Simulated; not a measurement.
# YbP (Fm-3m): phonon inputs changed

Wanted: the effect of changed and faulty phonon settings on YbP (Fm-3m).

Calculated with an electronic-structure code; DFT PBEsol+U, scalar-relativistic, plane waves, PAW.

Report form: the programs' logs are mostly left out.

## Step 1: Starting point

It takes space group Fm-3m (No. 225, cubic). Conventional cell: a = 5.606 Å, b = 5.606 Å, c = 5.606 Å, α = 90.00°, β = 90.00°, γ = 90.00°. Nearest to Yb lie 6 P at 2.80 Å. Nearest to P lie 6 Yb at 2.80 Å. Farther neighbours are not listed.

## Step 2: Modes at Γ

The cell comes from relaxations at this level that are not shown. The zone centre comes first: it holds the modes that light can see, as far as symmetry allows. No field response is asked, since the mesh shows no gap.

input.yaml reads:

```yaml
crystal:
  lattice:
    - [0.0, 2.803001871, 2.803001871]
    - [2.803001871, 0.0, 2.803001871]
    - [2.803001871, 2.803001871, 0.0]
  atoms:
    - { symbol: Yb, position: [0.5, 0.5, 0.5] }
    - { symbol: P, position: [0.0, 0.0, 0.0] }
kpoints:
  mp_grid: { grid: [16, 16, 16] }
hamiltonian:
  xc: pbesol
  hubbard: { sites: [{ species: Yb, l: f, u_eff: 6.0 }] }
scf:
  occupations: { method: methfessel_paxton, width: 0.2 }
  convergence: { dr2_threshold: 1.0e-10 }
output:
  eigenvalues: true
phonons:
  method: dfpt
```

Command:

```bash
$ dft run input.yaml --threads 8 --pin off --max-ram 14336MiB --backend cpu --events-out ev --progress --plain --runs-dir out
```

Run time: 18 s. Hardware: 8 threads of Intel Xeon 6975P-C (Granite Rapids), shared host; peak memory 1.3 GiB.

This step gave:

```
volume per atom                                         : 22.02 Å³
gap on the k-mesh                                       : 0 eV
sum-rule residual before enforcement                    : 1.18e-4 eV/Å²
point group                                             : m-3m
highest optical mode at the zone centre (no LO-TO term) : 246.7 cm⁻¹
lowest optical zone-centre mode                         : 246.7 cm⁻¹
```

Patterns of degenerate modes are one choice out of their space. The modes at Γ (shares of kinetic energy by element, %):

```
mode  frequency (cm⁻¹)  symmetry  Yb %  P %
   1               0.0  acoustic    85   15
   2               0.0  acoustic    85   15
   3               0.0  acoustic    85   15
   4             246.7       T1u    15   85
   5             246.7       T1u    15   85
   6             246.7       T1u    15   85
```

Displacements in mode 5 (246.7 cm⁻¹), the largest set to 1:
```
Yb1  0.00  0.03 -0.18
P2   0.00 -0.18  1.00
```

Before it was imposed, the acoustic sum rule was missed by 1.2e-4 eV/Å². Small misses are needed for a sound result but don't prove that mesh and cutoff are converged. The lowest optical mode is real, 247 cm⁻¹.

## Step 3: Phonons on a q mesh

Stability and thermal properties need the whole zone. Linear response on a 4×4×4 q mesh gives force constants as far as a supercell of that size would.

Changes to input.yaml since step 2:

```diff
@@ -20 +20,8 @@
   method: dfpt
+  qmesh: [4, 4, 4]
+  temperatures: { t_max: 1000, t_step: 50 }
+  qpath:
+    path:
+      - [[0.0, 0.0, 0.0], [0.5, 0.0, 0.5], [0.625, 0.25, 0.625]]
+      - [[0.375, 0.375, 0.75], [0.0, 0.0, 0.0], [0.5, 0.5, 0.5], [0.5, 0.25, 0.75], [0.5, 0.0, 0.5]]
+    npoints: 10
```

Run time: 5.6 min. Hardware: 8 threads; peak memory 11 GiB; 31 min of CPU time.

This step gave:

| Property | Result |
| --- | --- |
| lowest frequency on the path | 0 cm⁻¹ |
| highest frequency on the path or at a solved wavevector | 246.7 cm⁻¹ |
| mean frequency | 150 cm⁻¹ |
| Debye temperature (second moment) | 308 K |
| logarithmic mean frequency | 130.9 cm⁻¹ |
| lowest mode on the q mesh (acoustic modes at Γ apart) | 40.91 cm⁻¹ |
| zero-point energy per atom | 27.9 meV |
| heat capacity at 300 K | 23.69 J/(mol atoms K) |
| vibrational entropy at 300 K | 37.19 J/(mol atoms K) |
| edges of the widest gap between branches, on path and mesh | 116.3, 167.6 cm⁻¹ |

Frequencies (cm⁻¹) solved at each irreducible wavevector; negative means imaginary. Frequencies by wavevector, by row:

```
q in reciprocal lattice units  star  mode 1  mode 2  mode 3  mode 4  mode 5  mode 6
                        0 0 0     1       0       0       0   246.7   246.7   246.7
                     0 0 0.25     8    65.2    65.2    80.1   221.5   221.5   222.5
                     0 0 -0.5     4   100.2   100.2   116.3     189   200.3   200.3
                  0 0.25 0.25     6    40.9    40.9   107.8   197.1   241.6   241.6
                  0 0.25 -0.5    24    78.7    84.5    99.5   209.7   222.1   226.8
                 0 0.25 -0.25    12    61.3   100.3   111.6   189.1   193.4   234.8
                  0 -0.5 -0.5     3    61.5    61.5    95.4   239.6   239.6   245.2
              0.25 -0.5 -0.25     6    75.7    75.7     102   167.6   235.4   235.4
```

Symmetry leaves 8 wavevectors to solve. The lowest mode among them, the acoustic zeros apart, lies at q = (0, 0.25, 0.25) and is real, 40.9 cm⁻¹.

## Step 4: Test: finite displacements in a 3×3×3 supercell

The change under test: finite displacements in a 3×3×3 supercell. Against the base run the input also has a cap on SCF iterations.

Changes to input.yaml since step 3:

```diff
@@ -15,3 +15,3 @@
   occupations: { method: methfessel_paxton, width: 0.2 }
-  convergence: { dr2_threshold: 1.0e-10 }
+  max_iter: 70
 output:
@@ -19,4 +19,4 @@
 phonons:
-  method: dfpt
-  qmesh: [4, 4, 4]
+  method: fd
+  supercell: [3, 3, 3]
   temperatures: { t_max: 1000, t_step: 50 }
```

It took 0.02 s on 8 threads; peak memory 0.04 GiB.

The input was rejected at the start.

The program's message: “Error: 3 input errors — fix all and re-run
  1. invalid value for `phonons.supercell`: axis 0: the count 3 must divide kpoints.mp_grid.grid dimension 16 — the displaced supercells solve the k-mesh fol …”

The fault put into the input: a supercell that doesn't divide the k mesh.

## Step 5: Test: spin polarisation on

The change under test: spin polarisation on. A non-magnetic cell should fall back to the same result. Against the base run the input also has no q mesh and Gaussian smearing of 0.05 eV.

input.yaml, the sections that differ from step 4:

```yaml
crystal:
  lattice:
    - [0.0, 2.803001871, 2.803001871]
    - [2.803001871, 0.0, 2.803001871]
    - [2.803001871, 2.803001871, 0.0]
  atoms:
    - { symbol: Yb, position: [0.5, 0.5, 0.5], spin: 1.0 }
    - { symbol: P, position: [0.0, 0.0, 0.0] }
scf:
  occupations: { method: gaussian, width: 0.05 }
  convergence: { dr2_threshold: 1.0e-10 }
output:
  eigenvalues: true
  populations: true
magnetization:
  spin_polarized: true
phonons:
  method: dfpt
# kpoints, hamiltonian: as in step 4
```

Run time: 61 s. Hardware: 8 threads; peak memory 1.8 GiB; 6 min of CPU time.

Numbers from this step:

* sum-rule residual before enforcement: 9.25e-5 eV/Å²
* highest optical mode at the zone centre (no LO-TO term): 247.6 cm⁻¹
* lowest optical zone-centre mode: 247.6 cm⁻¹

Patterns of degenerate modes are one choice out of their space. The modes at Γ (shares of kinetic energy by element, %):

```
mode  frequency (cm⁻¹)  symmetry  Yb %  P %
   1               0.0  acoustic    85   15
   2               0.0  acoustic    85   15
   3               0.0  acoustic    85   15
   4             247.6       T1u    15   85
   5             247.6       T1u    15   85
   6             247.6       T1u    15   85
```

With spin polarisation on the modes at Γ move by up to 0.9 cm⁻¹.

## Step 6: Test: shifted k mesh

The change under test: shifted k mesh. A shifted mesh samples other points and can lower the symmetry. Against the base run the input also has a 2×2×2 q mesh.

input.yaml reads:

```yaml
crystal:
  lattice:
    - [0.0, 2.803001871, 2.803001871]
    - [2.803001871, 0.0, 2.803001871]
    - [2.803001871, 2.803001871, 0.0]
  atoms:
    - { symbol: Yb, position: [0.5, 0.5, 0.5] }
    - { symbol: P, position: [0.0, 0.0, 0.0] }
kpoints:
  mp_grid: { grid: [16, 16, 16], shift: [0.5, 0.5, 0.5] }
hamiltonian:
  xc: pbesol
  hubbard: { sites: [{ species: Yb, l: f, u_eff: 6.0 }] }
scf:
  occupations: { method: methfessel_paxton, width: 0.2 }
  convergence: { dr2_threshold: 1.0e-10 }
output:
  eigenvalues: true
phonons:
  method: dfpt
  qmesh: [2, 2, 2]
  temperatures: { t_max: 1000, t_step: 50 }
  qpath:
    path:
      - [[0.0, 0.0, 0.0], [0.5, 0.0, 0.5], [0.625, 0.25, 0.625]]
      - [[0.375, 0.375, 0.75], [0.0, 0.0, 0.0], [0.5, 0.5, 0.5], [0.5, 0.25, 0.75], [0.5, 0.0, 0.5]]
    npoints: 10
```

Run time: 3.2 min. Hardware: 8 threads; peak memory 8.1 GiB; 18 min of CPU time.

This step gave:

```yaml
sum_rule_residual_before_enforcement: 1.25e-4 eV/Å²
highest_frequency_on_the_path_or_at_a_solved_wavevector: 245.3 cm⁻¹
mean_frequency: 151 cm⁻¹
debye_temperature_second_moment: 311 K
logarithmic_mean_frequency: 130 cm⁻¹
highest_optical_mode_at_the_zone_centre_no_lo_to_term: 245.3 cm⁻¹
lowest_optical_zone_centre_mode: 245.3 cm⁻¹
lowest_mode_on_the_q_mesh_acoustic_modes_at_gamma_apart: 60.39 cm⁻¹
zero_point_energy_per_atom: 28.09 meV
heat_capacity_at_300_k: 23.66 J/(mol atoms K)
vibrational_entropy_at_300_k: 37.39 J/(mol atoms K)
edges_of_the_widest_gap_between_branches_on_path_and_mesh: 116.2, 188.8 cm⁻¹
```

Frequencies (cm⁻¹) solved at each irreducible wavevector; negative means imaginary. Frequencies by wavevector, by row:

```
q in reciprocal lattice units  star  mode 1  mode 2  mode 3  mode 4  mode 5  mode 6
                        0 0 0     1       0       0       0   245.3   245.3   245.3
                     0 0 -0.5     3   100.2   100.2   116.2   188.8   200.1   200.1
                  0 -0.5 -0.5     3    60.4    60.4    94.9   238.4   238.4   244.8
               -0.5 -0.5 -0.5     1   100.2   100.2   116.2   188.8   200.1   200.1
```

Patterns of degenerate modes are one choice out of their space. Modes at Γ, with each element's share of the kinetic energy:

```
mode  frequency (cm⁻¹)  symmetry  Yb %  P %
   1               0.0  acoustic    85   15
   2               0.0  acoustic    85   15
   3               0.0  acoustic    85   15
   4             245.3       T1u    15   85
   5             245.3       T1u    15   85
   6             245.3       T1u    15   85
```

With shifted k mesh the modes at Γ move by up to 1.3 cm⁻¹.

## Step 7: What came out

* highest optical mode at the zone centre (no LO-TO term), base: 247 cm⁻¹
* lowest optical zone-centre mode, base: 247 cm⁻¹
* highest optical mode at the zone centre (no LO-TO term), spin polarisation on: 248 cm⁻¹
* lowest optical zone-centre mode, spin polarisation on: 248 cm⁻¹
* highest optical mode at the zone centre (no LO-TO term), shifted k mesh: 245 cm⁻¹
* lowest optical zone-centre mode, shifted k mesh: 245 cm⁻¹

In words: Of the tests that ran, the largest move (1.3 cm⁻¹) comes with shifted k mesh. With finite displacements in a 3×3×3 supercell the run was refused at the start: a supercell that doesn't divide the k mesh. With spin polarisation on the modes at Γ move by up to 0.9 cm⁻¹. With shifted k mesh the modes at Γ move by up to 1.3 cm⁻¹. With no gap, or one that is small against the smearing, the frequencies hang on the k mesh and the smearing, most of all near Kohn anomalies. The base run is without spin polarisation, although the cell has an odd electron count. Spin-orbit coupling is left out, which can matter for the heavy elements here. A phonon run warned that its eigensolver left some bands unconverged in a pass. These are harmonic frequencies at zero temperature: anharmonic shifts, linewidths and thermal expansion are left out.

[Logs are printed without paths, hosts, clocks, repeated set-up lines and the standing remarks that a program may print on its own settings, such as how far it seeks lower states.]

[Hosts, paths, dates, database ids (printed as entryN), source tags and the programs' standing remarks are cut or masked in the printed files.]
